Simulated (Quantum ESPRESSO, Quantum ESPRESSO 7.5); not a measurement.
# Ag(111) under a row of overlayers

Aim: how a monolayer of each of several elements shifts the work function of Ag(111).

Calculated with Quantum ESPRESSO 7.5; plane-wave DFT, LDA, GBRV ultrasoft pseudopotentials (geometry by pw.x at PBE, GBRV ultrasoft).

The experiments to compare with:

“Anisotropic work function of elemental crystals” (2019, arxiv:1902.07811) quotes from earlier work for Ag (clean (111) face): work function (clean (111) face) 4.53 eV.

## Step 1: Set-up

The cell holds 5 atoms: 5 Ag. Cell: a = 2.892 Å, b = 2.892 Å, c = 25.445 Å, α = 90.0°, β = 90.0°, γ = 60.0°. It derives from Ag. Vacuum lies along c.

This is the clean slab. Each overlayer is one atom a surface cell, set on the fcc site and held there by symmetry.

## Step 2: Relaxing the ions, clean face, with nosym = False

A first try, with the settings that serve most slabs.

clean.relax.try.in

```
&control
  prefix = 'clean.relax'
  outdir = './out'
  pseudo_dir = './pseudo'
  nstep = 40
  forc_conv_thr = 0.001
  calculation = 'relax'
/
&system
  ibrav = 0
  nat = 5
  ntyp = 1
  ecutwfc = 40
  ecutrho = 200
  occupations = 'smearing'
  smearing = 'mv'
  degauss = 0.02
/
&electrons
  conv_thr = 1e-07
  mixing_beta = 0.4
  electron_maxstep = 120
  mixing_mode = 'local-TF'
/
&ions
/
ATOMIC_SPECIES
  Ag  107.8682  ag_pbe_v1.4.uspp.F.UPF
CELL_PARAMETERS angstrom
  2.89206673505298 0.00000000000000 0.00000000000000
  1.44603336752649 2.50460326199580 0.00000000000000
  0.00000000000000 0.00000000000000 25.44545040394228
ATOMIC_POSITIONS crystal
  Ag  0.666666666700 0.666666666700 0.314398050457 0 0 0
  Ag  0.000000000000 0.000000000000 0.407199025229 0 0 0
  Ag  0.333333333300 0.333333333300 0.500000000000 0 0 0
  Ag  0.666666666700 0.666666666700 0.592800974771
  Ag  0.000000000000 0.000000000000 0.685601949543
K_POINTS automatic
  12 12 1 0 0 0
```

Command:

```
$ OMP_NUM_THREADS=1 mpirun -n 4 pw.x -nk 4 -in clean.relax.try.in > clean.relax.try.out
```

Log:

```text
Program PWSCF v.7.5 starts
[citation notice left out]

     Parallel version (MPI & OpenMP), running on       4 processor cores
     Number of MPI processes:                 4
     Threads/MPI process:                     1

     MPI processes distributed on     1 nodes
[...]
Current dimensions of program PWSCF are:
     Max number of different atomic species (ntypx) = 10
     Max number of k-points (npk) =  40000
     Max angular momentum in pseudopotentials (lmaxx) =  4
     Message from routine setup:
     using ibrav=0 with symmetry is DISCOURAGED, use correct ibrav instead

     K-points division:     npool     =       4
     Subspace diagonalization in iterative solution of the eigenvalue problem:
     a serial algorithm will be used

     G-vector sticks info
     --------------------
     sticks:   dense  smooth     PW     G-vecs:    dense   smooth      PW
     Sum         421     313    109                59581    42109    7911

     Using Slab Decomposition

     bravais-lattice index     =            0
     lattice parameter (alat)  =       5.4652  a.u.
     unit-cell volume          =    1243.8099 (a.u.)^3
     number of atoms/cell      =            5
     number of atomic types    =            1
     number of electrons       =        95.00
     number of Kohn-Sham states=           58
     kinetic-energy cutoff     =      40.0000  Ry
     charge density cutoff     =     200.0000  Ry
     scf convergence threshold =      1.0E-07
     mixing beta               =       0.4000
     number of iterations used =            8  local-TF  mixing
     energy convergence thresh.=      1.0E-04
     force convergence thresh. =      1.0E-03
     Exchange-correlation=  SLA  PW   PBX  PBC
                           (   1   4   3   4   0   0   0)
     nstep                     =           40

[...]
PseudoPot. # 1 for Ag read from file:
     ./pseudo/ag_pbe_v1.4.uspp.F.UPF
     Pseudo is Ultrasoft + core correction, Zval = 19.0
     Generated by new atomic code, or converted to UPF format
     Using radial grid of  887 points,  6 beta functions with:
                l(1) =   0
                l(2) =   0
                l(3) =   1
                l(4) =   1
                l(5) =   2
                l(6) =   2
     Q(r) pseudized with  6 coefficients,  rinner =    1.300   1.300   1.300
                                                       1.300   1.300

     atomic species   valence    mass     pseudopotential
     Ag               19.00   107.86820     Ag( 1.00)

     12 Sym. Ops., with inversion, found ( 6 have fractional translation)

   Cartesian axes

     site n.     atom                  positions (alat units)
         1        Ag     tau(   1) = (   1.0000000   0.5773503   2.7661879  )
[...]
iteration # 12     ecut=    40.00 Ry     beta= 0.40
[...]
negative rho (up, down):  2.293E-03 0.000E+00

[...]
total energy              =   -1478.05220987 Ry
     estimated scf accuracy    <       0.00000049 Ry

     iteration # 13     ecut=    40.00 Ry     beta= 0.40
[...]
negative rho (up, down):  2.323E-03 0.000E+00

[...]
End of self-consistent calculation

          k = 0.0000 0.0000 0.0000 (  5425 PWs)   bands (ev):

   -86.3347 -86.3343 -86.2285 -86.1217 -86.1217 -49.8417 -49.8151 -49.7486
   -49.7486 -49.7479 -49.7479 -49.6989 -49.6283 -49.6283 -49.5743 -49.5738
   -49.5422 -49.5422 -49.5422 -49.5422  -1.8241  -1.1809  -0.6373  -0.4621
    -0.4577   0.8862   0.9018   0.9053   0.9053   1.0014   1.0014   1.0251
     1.0251   1.2039   1.2039   1.2464   1.2464   1.4331   1.9421   1.9421
     1.9663   1.9663   2.2230   2.2230   2.4794   2.4794   2.6787   2.6787
     2.8938   4.9433   5.8196   9.1757   9.6782  10.0860  11.4905  11.6533
    13.8429  14.1484

[...]
the Fermi energy is     5.6447 ev

!    total energy              =   -1478.05220992 Ry
     estimated scf accuracy    <       0.00000005 Ry
     smearing contrib. (-TS)   =       0.00003895 Ry
     internal energy E=F+TS    =   -1478.05224887 Ry

     The total energy is F=E-TS. E is the sum of the following terms:
     one-electron contribution =  -10987.74141241 Ry
     hartree contribution      =    5502.14248496 Ry
     xc contribution           =    -144.87586341 Ry
     ewald contribution        =    4152.42254199 Ry

     convergence has been achieved in  13 iterations

     negative rho (up, down):  2.323E-03 0.000E+00

     Forces acting on atoms (cartesian axes, Ry/au):

     atom    1 type  1   force =     0.00000000    0.00000000   -0.00664866
     atom    2 type  1   force =     0.00000000   -0.00000000    0.00189809
     atom    3 type  1   force =     0.00000000    0.00000000    0.00000000
     atom    4 type  1   force =     0.00000000   -0.00000000   -0.00189809
     atom    5 type  1   force =     0.00000000   -0.00000000    0.00664866

     Total force =     0.006914     Total SCF correction =     0.000309

     BFGS Geometry Optimization
     Energy error            =      4.2E-05 Ry
     Gradient error          =      6.6E-03 Ry/Bohr

     number of scf cycles    =   1
     number of bfgs steps    =   0

     energy             new  =   -1478.0522099204 Ry

     new trust radius        =       0.0066486601 bohr
     new conv_thr            =       0.0000001000 Ry

ATOMIC_POSITIONS (crystal)
Ag               0.6666666667        0.6666666667        0.3143980505    0   0   0
Ag               0.0000000000        0.0000000000        0.4071990252    0   0   0
Ag               0.3333333333        0.3333333333        0.5000000000    0   0   0
Ag               0.6666666667        0.6666666667        0.5927615010
Ag               0.0000000000       -0.0000000000        0.6857402186

 %%%%%%%%%%%%%%%%%%%%%%%%%%%%%%%%%%%%%%%%%%%%%%%%%%%%%%%%%%%%%%%%%%%%%%%%%%%%%%
     Error in routine checkallsym (1):
     some of the original symmetry operations not satisfied
 %%%%%%%%%%%%%%%%%%%%%%%%%%%%%%%%%%%%%%%%%%%%%%%%%%%%%%%%%%%%%%%%%%%%%%%%%%%%%%

     stopping ...
[the rest left out]
```

Elapsed: 53 s, on 4 MPI ranks of Arm Neoverse V1, shared host; peak memory 0.51 GiB.

This try failed: “checkallsym (1): some of the original symmetry operations not satisfied”.

The message: “checkallsym (1): some of the original symmetry operations not satisfied”. The slab starts symmetric, and holding atoms on one side alone breaks that symmetry at the first step; without symmetry the check falls away, at the price of more k points.

## Step 3: Relaxing the ions, clean face

The run is repeated without symmetry.

The upper layers and the overlayer are relaxed in a plain periodic cell; the small field of the images is left in for this step. Atoms flagged 0 0 0 are held.

clean.relax.in is the input of step 2 with these lines changed:

```diff
@@ -17,2 +17,3 @@
   degauss = 0.02
+  nosym = .true.
 /
```

Command:

```
$ OMP_NUM_THREADS=1 mpirun -n 4 pw.x -nk 4 -in clean.relax.in > clean.relax.out
```

Log:

```text
[banner, memory and clock lines left out]
Program PWSCF v.7.5 starts
[citation notice left out]

[...]
bravais-lattice index     =            0
     lattice parameter (alat)  =       5.4652  a.u.
     unit-cell volume          =    1243.8099 (a.u.)^3
     number of atoms/cell      =            5
     number of atomic types    =            1
     number of electrons       =        95.00
     number of Kohn-Sham states=           58
     kinetic-energy cutoff     =      40.0000  Ry
     charge density cutoff     =     200.0000  Ry
     scf convergence threshold =      1.0E-07
     mixing beta               =       0.4000
     number of iterations used =            8  local-TF  mixing
     energy convergence thresh.=      1.0E-04
     force convergence thresh. =      1.0E-03
     Exchange-correlation=  SLA  PW   PBX  PBC
                           (   1   4   3   4   0   0   0)
     nstep                     =           40

[...]
PseudoPot. # 1 for Ag read from file:
     ./pseudo/ag_pbe_v1.4.uspp.F.UPF
     Pseudo is Ultrasoft + core correction, Zval = 19.0
     Generated by new atomic code, or converted to UPF format
     Using radial grid of  887 points,  6 beta functions with:
                l(1) =   0
                l(2) =   0
                l(3) =   1
                l(4) =   1
                l(5) =   2
                l(6) =   2
     Q(r) pseudized with  6 coefficients,  rinner =    1.300   1.300   1.300
                                                       1.300   1.300

     atomic species   valence    mass     pseudopotential
     Ag               19.00   107.86820     Ag( 1.00)

     No symmetry found

[...]
number of k points=    74  Marzari-Vanderbilt smearing, width (Ry)=  0.0200
[...]
Dense  grid:    59581 G-vectors     FFT dimensions: (  25,  25, 225)

     Smooth grid:    42109 G-vectors     FFT dimensions: (  24,  24, 200)

     Initial potential from superposition of free atoms

     starting charge      92.4998, renormalised to      95.0000

     negative rho (up, down):  2.881E-03 0.000E+00
     Starting wfcs are   65 randomized atomic wfcs

     per-process dynamical memory:   130.3 Mb

     Self-consistent Calculation

     iteration #  1     ecut=    40.00 Ry     beta= 0.40
     Davidson diagonalization with overlap
     ethr =  1.00E-02,  avg # of iterations =  6.3

     negative rho (up, down):  2.810E-02 0.000E+00

     total energy              =   -1478.07988388 Ry
     estimated scf accuracy    <       7.73032050 Ry

     iteration #  2     ecut=    40.00 Ry     beta= 0.40
[...]
negative rho (up, down):  4.510E-02 0.000E+00

[...]
total energy              =   -1477.80999412 Ry
     estimated scf accuracy    <       1.63319194 Ry

     iteration #  3     ecut=    40.00 Ry     beta= 0.40
[...]
negative rho (up, down):  4.407E-02 0.000E+00

[...]
total energy              =   -1478.05894498 Ry
     estimated scf accuracy    <       0.02560199 Ry

     iteration #  4     ecut=    40.00 Ry     beta= 0.40
[...]
negative rho (up, down):  4.001E-02 0.000E+00

[...]
total energy              =   -1478.05609196 Ry
     estimated scf accuracy    <       0.01585461 Ry

     iteration #  5     ecut=    40.00 Ry     beta= 0.40
[...]
negative rho (up, down):  3.689E-02 0.000E+00

[...]
total energy              =   -1478.05595741 Ry
     estimated scf accuracy    <       0.00580522 Ry

     iteration #  6     ecut=    40.00 Ry     beta= 0.40
[...]
negative rho (up, down):  3.205E-02 0.000E+00

[...]
total energy              =   -1478.05511284 Ry
     estimated scf accuracy    <       0.00479146 Ry

[...]
iteration # 10     ecut=    40.00 Ry     beta= 0.40
[...]
negative rho (up, down):  2.499E-03 0.000E+00

[...]
total energy              =   -1478.05219420 Ry
     estimated scf accuracy    <       0.00007321 Ry

     iteration # 11     ecut=    40.00 Ry     beta= 0.40
[...]
negative rho (up, down):  2.304E-03 0.000E+00

[...]
total energy              =   -1478.05220318 Ry
     estimated scf accuracy    <       0.00000606 Ry

     iteration # 12     ecut=    40.00 Ry     beta= 0.40
[...]
negative rho (up, down):  2.294E-03 0.000E+00

[...]
total energy              =   -1478.05220469 Ry
     estimated scf accuracy    <       0.00000041 Ry

     iteration # 13     ecut=    40.00 Ry     beta= 0.40
[...]
negative rho (up, down):  2.322E-03 0.000E+00

[...]
End of self-consistent calculation

          k = 0.0000 0.0000 0.0000 (  5425 PWs)   bands (ev):

   -86.3345 -86.3342 -86.2283 -86.1215 -86.1215 -49.8415 -49.8150 -49.7485
   -49.7485 -49.7477 -49.7477 -49.6987 -49.6281 -49.6281 -49.5742 -49.5736
   -49.5420 -49.5420 -49.5420 -49.5420  -1.8239  -1.1808  -0.6372  -0.4620
    -0.4576   0.8863   0.9019   0.9055   0.9055   1.0016   1.0016   1.0252
     1.0252   1.2041   1.2041   1.2465   1.2465   1.4332   1.9423   1.9423
     1.9664   1.9664   2.2232   2.2232   2.4796   2.4796   2.6788   2.6788
     2.8939   4.9434   5.8197   9.1756   9.6784  10.0854  11.4902  11.6537
    13.8421  14.1488

          k = 0.0000 0.0962 0.0000 (  5401 PWs)   bands (ev):

   -86.3337 -86.3334 -86.2276 -86.1208 -86.1208 -49.8391 -49.8141 -49.7571
   -49.7565 -49.7506 -49.7499 -49.6978 -49.6359 -49.6301 -49.5733 -49.5729
   -49.5500 -49.5499 -49.5441 -49.5440  -1.6354  -1.0006  -0.5110  -0.3298
    -0.2969   0.7650   0.8399   0.8753   0.9683   0.9943   1.0344   1.0863
     1.1080   1.1177   1.2209   1.2854   1.3359   1.3429   1.8546   1.8611
     1.9151   1.9963   2.0774   2.2263   2.3401   2.4822   2.4827   2.6862
     3.4080   5.2393   6.2325   9.3321   9.8470  10.2125  11.6366  11.8090
    14.0083  14.2904

[...]
the Fermi energy is     5.6448 ev

!    total energy              =   -1478.05220475 Ry
     estimated scf accuracy    <       0.00000004 Ry
     smearing contrib. (-TS)   =       0.00003882 Ry
     internal energy E=F+TS    =   -1478.05224357 Ry

     The total energy is F=E-TS. E is the sum of the following terms:
     one-electron contribution =  -10987.73875177 Ry
     hartree contribution      =    5502.13978039 Ry
     xc contribution           =    -144.87581418 Ry
     ewald contribution        =    4152.42254199 Ry

     convergence has been achieved in  13 iterations

     negative rho (up, down):  2.322E-03 0.000E+00

     Forces acting on atoms (cartesian axes, Ry/au):

     atom    1 type  1   force =    -0.00000007    0.00000011   -0.00666996
     atom    2 type  1   force =     0.00000011   -0.00000008    0.00192061
     atom    3 type  1   force =     0.00000005    0.00000005    0.00001000
     atom    4 type  1   force =    -0.00000009   -0.00000010   -0.00190244
     atom    5 type  1   force =    -0.00000000    0.00000002    0.00664180

     Total force =     0.006909     Total SCF correction =     0.000179

     BFGS Geometry Optimization
     Energy error            =      4.2E-05 Ry
     Gradient error          =      6.6E-03 Ry/Bohr

     number of scf cycles    =   1
     number of bfgs steps    =   0

     energy             new  =   -1478.0522047491 Ry

     new trust radius        =       0.0066417958 bohr
     new conv_thr            =       0.0000001000 Ry

ATOMIC_POSITIONS (crystal)
Ag               0.6666666667        0.6666666667        0.3143980505    0   0   0
Ag               0.0000000000        0.0000000000        0.4071990252    0   0   0
Ag               0.3333333333        0.3333333333        0.5000000000    0   0   0
Ag               0.6666666619        0.6666666446        0.5927614105
Ag              -0.0000000020        0.0000000039        0.6857400759

[...]
NEW-OLD atomic charge density approx. for the potential

     negative rho (up, down):  2.310E-03 0.000E+00

     per-process dynamical memory:   172.5 Mb

     Self-consistent Calculation

     iteration #  1     ecut=    40.00 Ry     beta= 0.40
     Davidson diagonalization with overlap
     ethr =  1.00E-06,  avg # of iterations =  3.9

     Threshold (ethr) on eigenvalues was too large:
     Diagonalizing with lowered threshold

     Davidson diagonalization with overlap
     ethr =  4.97E-08,  avg # of iterations =  1.1

     negative rho (up, down):  2.331E-03 0.000E+00

     total energy              =   -1478.05225227 Ry
     estimated scf accuracy    <       0.00004792 Ry

[...]
iteration #  6     ecut=    40.00 Ry     beta= 0.40
[...]
negative rho (up, down):  2.309E-03 0.000E+00

[...]
End of self-consistent calculation

[...]
-86.3335 -86.3070 -86.2
```

Wall time 26 min (4 MPI ranks); peak memory 0.87 GiB.

The steps of the relaxation:

```
step  energy less that of the first step (eV)  largest force (eV/Å)
   1                                   0.0000                0.1708
   2                                  -0.0006                0.1545
   3                                  -0.0012                0.1447
   4                                  -0.0020                0.1260
   5                                  -0.0030                0.1008
   6                                  -0.0041                0.0696
   7                                  -0.0051                0.1090
   8                                  -0.0058                0.1321
   9                                  -0.0063                0.1322
  10                                  -0.0071                0.1108
  11                                  -0.0081                0.0514
  12                                  -0.0083                0.0132
```

The atoms that moved most (Å):

```
atom     dx     dy     dz  length
 Ag5  0.000  0.000  0.120   0.120
 Ag4  0.000  0.000  0.045   0.045
```

The relaxation lowers the energy by 2 meV an atom. On the free atoms the largest force ends at 0.013 eV/Å.

This step gave:

| Property | Result |
| --- | --- |
| free energy | -20109.9331 eV |
| Fermi energy | 5.629 eV |

[end of part 1 of 11]

[Logs are printed without paths, hosts, clocks, repeated set-up lines and the standing remarks that a program may print on its own settings, such as how far it seeks lower states.]

[Hosts, paths, dates, database ids (printed as entryN), source tags and the programs' standing remarks are cut or masked in the printed files.]

[Maps of the electrostatic potential energy from the unnamed code leave out the sawtooth potential of an applied field or a dipole correction, so their vacuum need not be flat; planar profiles and work functions include it.]
